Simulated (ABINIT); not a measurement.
# MgO (Fm-3m): making up for missing bands

Can a closure trick stand in for empty bands in GW on MgO (Fm-3m)?

Method: PBE and many-body steps on it, plane waves, in ABINIT 10.8.3.

### 1. Starting point

Symmetry: Fm-3m, No. 225, cubic system. Conventional cell: a = 4.194 Å, b = 4.194 Å, c = 4.194 Å, α = 90.00°, β = 90.00°, γ = 90.00°. Mg has 6 O at 2.10 Å nearest. O has 6 Mg at 2.10 Å nearest. Farther neighbours and most contacts between anions are not listed.

As a file:

```cif
data_structure
_symmetry_space_group_name_H-M 'Fm-3m'
_symmetry_Int_Tables_number 225
_cell_length_a 4.1940
_cell_length_b 4.1940
_cell_length_c 4.1940
_cell_angle_alpha 90.000
_cell_angle_beta 90.000
_cell_angle_gamma 90.000
_cell_volume 73.77
loop_
_atom_site_label
_atom_site_type_symbol
_atom_site_symmetry_multiplicity
_atom_site_Wyckoff_symbol
_atom_site_fract_x
_atom_site_fract_y
_atom_site_fract_z
_atom_site_occupancy
Mg1 Mg 4 a 0.00000 0.00000 0.00000 1
O1 O 4 b 0.50000 0.00000 0.00000 1
```

The cell and positions are those that the Materials Project relaxed with its own functionals (PBE, PBE+U or r2SCAN), kept fixed.

### 2. Empty states on the mesh, 6×6×6 mesh, 171 bands

This step: ABINIT 10.8.3; DFT, PBE, plane waves, norm-conserving pseudopotentials.

The sums over transitions need many empty states on a uniform mesh; this step solves for them.

Input file run.abi:

```
acell 3*1.0 Angstrom
rprim 
  -0.000000000000 2.097001392700 2.097001392700
  2.097001392700 -0.000000000000 2.097001392700
  2.097001392700 2.097001392700 -0.000000000000
ntypat 2
znucl 12 8
natom 2
typat 1 2
xred 
  0.000000000000 0.000000000000 0.000000000000
  0.500000000000 0.500000000000 0.500000000000
pp_dirpath "pseudos"
pseudos "Mg.upf, O.upf"
ecut 38
ngkpt 6 6 6
nshiftk 1
shiftk 0 0 0
kptopt 1
chksymbreak 0
irdden 1
istwfk *1
nband 171
prtvol 0
optdriver 6
gwr_task "HDIAGO"
paral_kgb 0
occopt 1
indata_prefix "in"
outdata_prefix "out"
tmpdata_prefix "tmp"
```

Run with:

```console
$ OMP_NUM_THREADS=1 mpirun -n 4 abinit run.abi > log
```

Log:

```text
.Version 10.8.3 of ABINIT. v10.8.2 released Aug 2026.

 Symmetries : space group Fm -3 m (#225); Bravais cF (face-center cubic)
[... echo of the input left out ...]
== DATASET  1 ==================================================================
-   mpi_nproc: 4, omp_nthreads: 1 (-1 if OMP is not activated)

--- !DatasetInfo
iteration_state: {dtset: 1, }
dimensions: {natom: 2, nkpt: 16, mband: 171, nsppol: 1, nspinor: 1, nspden: 1, mpw: 1411, }
cutoff_energies: {ecut:  38.0, pawecutdg:  -1.0, }
[...]
Direct band gap semiconductor
 Fundamental gap:     4.895 (eV)
   VBM:     4.841 (eV) at k: [ 0.0000E+00,  0.0000E+00,  0.0000E+00]
   CBM:     9.736 (eV) at k: [ 0.0000E+00,  0.0000E+00,  0.0000E+00]
 Direct gap:         4.895 (eV) at k: [ 0.0000E+00,  0.0000E+00,  0.0000E+00]

== END DATASET(S) ==============================================================
================================================================================

 -outvars: echo values of variables after computation  --------
           etotal      0.0000000000E+00
            nband         171
             nkpt          16
          spgroup         225
 [... the other variables as echoed above ...]

 Calculation completed.
```

It took 11 s on 4 MPI ranks of Arm Neoverse V1, shared host; peak memory 0.68 GiB.

Numbers from this step:

```yaml
gap: 4.895 eV
k_of_the_valence_top: 0, 0, 0
k_of_the_conduction_bottom: 0, 0, 0
least_direct_gap: 4.895 eV
k_points_computed: 16
lowest_point_of_the_top_converged_band_above_the_valence_top: 218.9456 eV
```

On this mesh the gap is 4.895 eV.

The density comes from a self-consistent run that is not shown.

### 3. Screening, 6×6×6 mesh, 163 bands, screening to 304.8 eV

The RPA dielectric matrix is built and inverted for each q.

This step: RPA screening on PBE, plane waves, norm-conserving pseudopotentials.

Edit run.abi of step 2 so:

```diff
@@ -20,10 +20,11 @@
 chksymbreak 0
-irdden 1
 istwfk *1
-nband 171
-prtvol 0
-optdriver 6
-gwr_task "HDIAGO"
-paral_kgb 0
 occopt 1
+irdwfk 1
+optdriver 3
+nband 163
+ecuteps 11.2
+inclvkb 2
+awtr 1
+symchi 1
 indata_prefix "in"
```

Log:

```text
.Version 10.8.3 of ABINIT. v10.8.2 released Aug 2026.

 Symmetries : space group Fm -3 m (#225); Bravais cF (face-center cubic)
[... echo of the input left out ...]
== DATASET  1 ==================================================================
-   mpi_nproc: 4, omp_nthreads: 1 (-1 if OMP is not activated)

--- !DatasetInfo
iteration_state: {dtset: 1, }
dimensions: {natom: 2, nkpt: 16, mband: 163, nsppol: 1, nspinor: 1, nspden: 1, mpw: 1411, }
cutoff_energies: {ecut:  38.0, pawecutdg:  -1.0, }
electrons: {nelect:   1.60000000E+01, charge:   0.00000000E+00, occopt:   1.00000000E+00, tsmear:   1.00000000E-02, }

 SCREENING: Calculation of the susceptibility and dielectric matrices

 Based on a program developped by R.W. Godby, V. Olevano, G. Onida, and L. Reining.
 Incorporated in ABINIT by V. Olevano, G.-M. Rignanese, and M. Torrent.
.Using double precision arithmetic ; gwpc =  8

[... cell and pseudopotentials left out ...]
--------------------------------------------------------------------------------

 ==== K-mesh for the wavefunctions ====
 Number of points in the irreducible wedge :    16
[... list of points left out ...]
 Together with 48 symmetry operations and time-reversal symmetry
 yields   216 points in the full Brillouin Zone.

 ==== Q-mesh for the screening function ====
 Number of points in the irreducible wedge :    16
[... list of points left out ...]
 Together with 48 symmetry operations and time-reversal symmetry
 yields   216 points in the full Brillouin Zone.

 setmesh: FFT mesh size selected  =    24x   24x   24
          total number of points  =        13824

 vcoul_init : cutoff-mode = AUXILIARY_FUNCTION
 q-points for optical limit:   1
     1)      0.000010    0.000020    0.000030

- screening: taking advantage of time-reversal symmetry
- Maximum band index for partially occupied states nbvw = 8
- Remaining bands to be divided among processors   nbcw = 155
- Number of bands treated by each node ~38

 Number of electrons calculated from density =   16.0000; Expected =   16.0000
 average of density, n =  0.128557
 r_s =    1.2291
 omega_plasma =   34.5863 [eV]

 calculating chi0 at frequencies [eV] :
  1    0.000000E+00    0.000000E+00
  2    0.000000E+00    3.458631E+01

--------------------------------------------------------------------------------
  q-point number  1        q = ( 0.000000, 0.000000, 0.000000) [r.l.u.]
--------------------------------------------------------------------------------
[... chi0 elements left out ...]
 For q-point:  0.000010 0.000020 0.000030
  dielectric constant =   3.0176
  dielectric constant without local fields =   3.2383

  Average fulfillment of the sum rule on Im[epsilon] for q-point    1 :     86.14  [%]
[... wings left out ...]
  q-point number  2        q = ( 0.166667, 0.000000, 0.000000) [r.l.u.]
--------------------------------------------------------------------------------
[... chi0 elements left out ...]
  Average fulfillment of the sum rule on Im[epsilon] for q-point    2 :     97.25  [%]

 [... 14 further q-points ...]
```

It took 2.5 min on 4 MPI ranks; peak memory 1.1 GiB.

Numbers from this step:

```yaml
eps_infinity_with_local_fields_on_this_mesh_along_the_program_s_q_direction: 3.018
the_same_without_local_fields: 3.238
plasma_frequency: 34.59 eV
plane_waves_in_the_screening_matrix: 229
```

Local fields lower ε∞ by 7 %.

### 4. 163 bands

The self-energy is evaluated for the states that the input lists, and the levels follow from it, in one-shot runs by the linearised quasiparticle equation.

This step: G0W0 on PBE, plane waves, norm-conserving pseudopotentials.

Edit run.abi of step 3 so:

```diff
@@ -23,8 +23,15 @@
 irdwfk 1
-optdriver 3
+optdriver 4
 nband 163
+gwcalctyp 0
+ecutsigx 38
+symsigma 1
+nkptgw 1
+kptgw 
+  0.0000000000 0.0000000000 0.0000000000
+bdgw 
+  6 12
 ecuteps 11.2
-inclvkb 2
-awtr 1
-symchi 1
+irdscr 1
+ppmodel 1
 indata_prefix "in"
```

Log:

```text
.Version 10.8.3 of ABINIT. v10.8.2 released Aug 2026.

 Symmetries : space group Fm -3 m (#225); Bravais cF (face-center cubic)
[... echo of the input left out ...]
== DATASET  1 ==================================================================
-   mpi_nproc: 4, omp_nthreads: 1 (-1 if OMP is not activated)

--- !DatasetInfo
iteration_state: {dtset: 1, }
dimensions: {natom: 2, nkpt: 16, mband: 163, nsppol: 1, nspinor: 1, nspden: 1, mpw: 1411, }
cutoff_energies: {ecut:  38.0, pawecutdg:  -1.0, }
electrons: {nelect:   1.60000000E+01, charge:   0.00000000E+00, occopt:   1.00000000E+00, tsmear:   1.00000000E-02, }

 SIGMA: Calculation of the GW corrections

 Based on a program developped by R.W. Godby, V. Olevano, G. Onida, and L. Reining.
 Incorporated in ABINIT by V. Olevano, G.-M. Rignanese, and M. Torrent.
.Using double precision arithmetic ; gwpc =  8

[... cell and pseudopotentials left out ...]
--------------------------------------------------------------------------------

 ==== K-mesh for the wavefunctions ====
 Number of points in the irreducible wedge :    16
[... list of points left out ...]
 Together with 48 symmetry operations and time-reversal symmetry
 yields   216 points in the full Brillouin Zone.

 ==== Q-mesh for screening function ====
 Number of points in the irreducible wedge :    16
[... list of points left out ...]
 Together with 48 symmetry operations and time-reversal symmetry
 yields   216 points in the full Brillouin Zone.

 vcoul_init : cutoff-mode = AUXILIARY_FUNCTION
 q-points for optical limit:   1
     1)      0.000010    0.000020    0.000030
 setmesh: FFT mesh size selected  =    32x   32x   32
          total number of points  =        32768

 Number of electrons calculated from density =   16.0000; Expected =   16.0000
 average of density, n =  0.128557
 r_s =    1.2291
 omega_plasma =   34.5863 [eV]

 === KS Band Gaps ===
  >>>> For spin  1
   Minimum direct gap =   4.8948 [eV], located at k-point      :   0.0000  0.0000  0.0000
   Fundamental gap    =   4.8948 [eV], Top of valence bands at :   0.0000  0.0000  0.0000
                                       Bottom of conduction at :   0.0000  0.0000  0.0000
 SIGMA fundamental parameters:
 PLASMON POLE MODEL  1
 number of plane-waves for SigmaX                 1411
 number of plane-waves for SigmaC and W            229
 number of plane-waves for wavefunctions          1411
 number of bands                                   163
 number of independent spin polarizations            1
 number of spinorial components                      1
 number of k-points in IBZ                          16
 number of q-points in IBZ                          16
 number of symmetry operations                      48
 number of k-points in BZ                          216
 number of q-points in BZ                          216
 number of frequencies for dSigma/dE                 9
 frequency step for dSigma/dE [eV]                0.25
 number of omega for Sigma on real axis              0
 max omega for Sigma on real axis  [eV]           0.00
 zcut for avoiding poles [eV]                     0.10

 EPSILON^-1 parameters (SCR file):
 dimension of the eps^-1 matrix on file            229
 dimension of the eps^-1 matrix used               229
 number of plane-waves for wavefunctions          1411
 number of bands                                   163
 number of q-points in IBZ                          16
 number of frequencies                               2
 number of real frequencies                          1
 number of imag frequencies                          1

 matrix elements of self-energy operator (all in [eV])

 Perturbative Calculation

--- !SelfEnergy_ee
iteration_state: {dtset: 1, }
kpoint     : [   0.000,    0.000,    0.000, ]
spin       : 1
KS_gap     :    4.895
QP_gap     :    7.269
Delta_QP_KS:    2.374
data: !SigmaeeData |
     Band     E0 <VxcDFT>   SigX SigC(E0)      Z dSigC/dE  Sig(E)    E-E0       E
        6   4.841 -20.153 -25.631   3.575   0.807  -0.239 -21.689  -1.535   3.306
        7   4.841 -20.153 -25.631   3.575   0.807  -0.239 -21.689  -1.535   3.306
        8   4.841 -20.153 -25.631   3.575   0.807  -0.239 -21.689  -1.535   3.306
        9   9.736 -13.562  -8.944  -3.637   0.855  -0.170 -12.723   0.838  10.574
       10  20.877  -9.643  -3.728  -4.681   0.862  -0.160  -8.579   1.064  21.941
       11  20.877  -9.643  -3.728  -4.681   0.862  -0.160  -8.579   1.064  21.941
       12  20.877  -9.643  -3.728  -4.681   0.862  -0.160  -8.579   1.064  21.941

== END DATASET(S) ==============================================================
================================================================================

 -outvars: echo values of variables after computation  --------
           etotal      0.0000000000E+00
            nband         163
             nkpt          16
          spgroup         225
 [... the other variables as echoed above ...]

 Calculation completed.
```

It took 14 s on 4 MPI ranks; peak memory 1 GiB; 55 s of CPU time.

Numbers from this step:

```yaml
g0w0_gap_on_the_points_computed: 7.268 eV
starting_gap_on_the_mesh: 4.895 eV
k_of_the_valence_top: 0, 0, 0
k_of_the_conduction_bottom: 0, 0, 0
z_at_the_valence_top: 0.807
z_at_the_conduction_bottom: 0.855
least_direct_g0w0_gap_on_the_computed_points: 7.268 eV
```

The gap on the mesh goes from 4.89 eV to 7.27 eV, a correction of +2.37 eV.

### 5. Screening, 6×6×6 mesh, 21 bands, screening to 304.8 eV

This step: RPA screening on PBE, plane waves, norm-conserving pseudopotentials.

Edit run.abi of step 4 so:

```diff
@@ -23,15 +23,8 @@
 irdwfk 1
-optdriver 4
-nband 163
-gwcalctyp 0
-ecutsigx 38
-symsigma 1
-nkptgw 1
-kptgw 
-  0.0000000000 0.0000000000 0.0000000000
-bdgw 
-  6 12
+optdriver 3
+nband 21
 ecuteps 11.2
-irdscr 1
-ppmodel 1
+inclvkb 2
+awtr 1
+symchi 1
 indata_prefix "in"
```

Log:

```text
.Version 10.8.3 of ABINIT. v10.8.2 released Aug 2026.

 Symmetries : space group Fm -3 m (#225); Bravais cF (face-center cubic)
[... echo of the input left out ...]
== DATASET  1 ==================================================================
-   mpi_nproc: 4, omp_nthreads: 1 (-1 if OMP is not activated)

--- !DatasetInfo
iteration_state: {dtset: 1, }
dimensions: {natom: 2, nkpt: 16, mband: 21, nsppol: 1, nspinor: 1, nspden: 1, mpw: 1411, }
cutoff_energies: {ecut:  38.0, pawecutdg:  -1.0, }
electrons: {nelect:   1.60000000E+01, charge:   0.00000000E+00, occopt:   1.00000000E+00, tsmear:   1.00000000E-02, }

 SCREENING: Calculation of the susceptibility and dielectric matrices

 Based on a program developped by R.W. Godby, V. Olevano, G. Onida, and L. Reining.
 Incorporated in ABINIT by V. Olevano, G.-M. Rignanese, and M. Torrent.
.Using double precision arithmetic ; gwpc =  8

[... cell and pseudopotentials left out ...]
--------------------------------------------------------------------------------

 ==== K-mesh for the wavefunctions ====
 Number of points in the irreducible wedge :    16
[... list of points left out ...]
 Together with 48 symmetry operations and time-reversal symmetry
 yields   216 points in the full Brillouin Zone.

 ==== Q-mesh for the screening function ====
 Number of points in the irreducible wedge :    16
[... list of points left out ...]
 Together with 48 symmetry operations and time-reversal symmetry
 yields   216 points in the full Brillouin Zone.

 setmesh: FFT mesh size selected  =    24x   24x   24
          total number of points  =        13824

 vcoul_init : cutoff-mode = AUXILIARY_FUNCTION
 q-points for optical limit:   1
     1)      0.000010    0.000020    0.000030

- screening: taking advantage of time-reversal symmetry
- Maximum band index for partially occupied states nbvw = 8
- Remaining bands to be divided among processors   nbcw = 13
- Number of bands treated by each node ~3

 Number of electrons calculated from density =   16.0000; Expected =   16.0000
 average of density, n =  0.128557
 r_s =    1.2291
 omega_plasma =   34.5863 [eV]

 calculating chi0 at frequencies [eV] :
  1    0.000000E+00    0.000000E+00
  2    0.000000E+00    3.458631E+01

--------------------------------------------------------------------------------
  q-point number  1        q = ( 0.000000, 0.000000, 0.000000) [r.l.u.]
--------------------------------------------------------------------------------
[... chi0 elements left out ...]
 For q-point:  0.000010 0.000020 0.000030
  dielectric constant =   2.9688
  dielectric constant without local fields =   3.1781

  Average fulfillment of the sum rule on Im[epsilon] for q-point    1 :     18.89  [%]
[... wings left out ...]
  q-point number  2        q = ( 0.166667, 0.000000, 0.000000) [r.l.u.]
--------------------------------------------------------------------------------
[... chi0 elements left out ...]
  Average fulfillment of the sum rule on Im[epsilon] for q-point    2 :     43.50  [%]

 [... 14 further q-points ...]
```

Run time: 17 s. Hardware: 4 MPI ranks; peak memory 0.48 GiB.

Numbers from this step:

* ε∞ with local fields, on this mesh, along the program's q direction: 2.969
* the same without local fields: 3.178
* plasma frequency: 34.59 eV
* plane waves in the screening matrix: 229

(Continued in part 2 of 2.)

[Paths, hosts, dates, memory and timing lines, banners, echoed tables and standing remarks are left out of the program output.]

[Logs are printed without paths, hosts, clocks, repeated set-up lines and the standing remarks that a program may print on its own settings, such as how far it seeks lower states.]

[Runs of the session that timed out or met a known fault of the program may be left out.]

[Hosts, paths, dates, database ids (printed as entryN), source tags and the programs' standing remarks are cut or masked in the printed files.]

[G0W0 gaps are taken among the corrected bands and points alone; a level outside them can change the order at an edge.]

[Where the unnamed code stands beside ABINIT at settings called matched, ABINIT's density can come from a denser mesh and the files from another edition; pairs whose starting gaps differed by over 0.03 eV were left out, so agreement reads better than it is.]
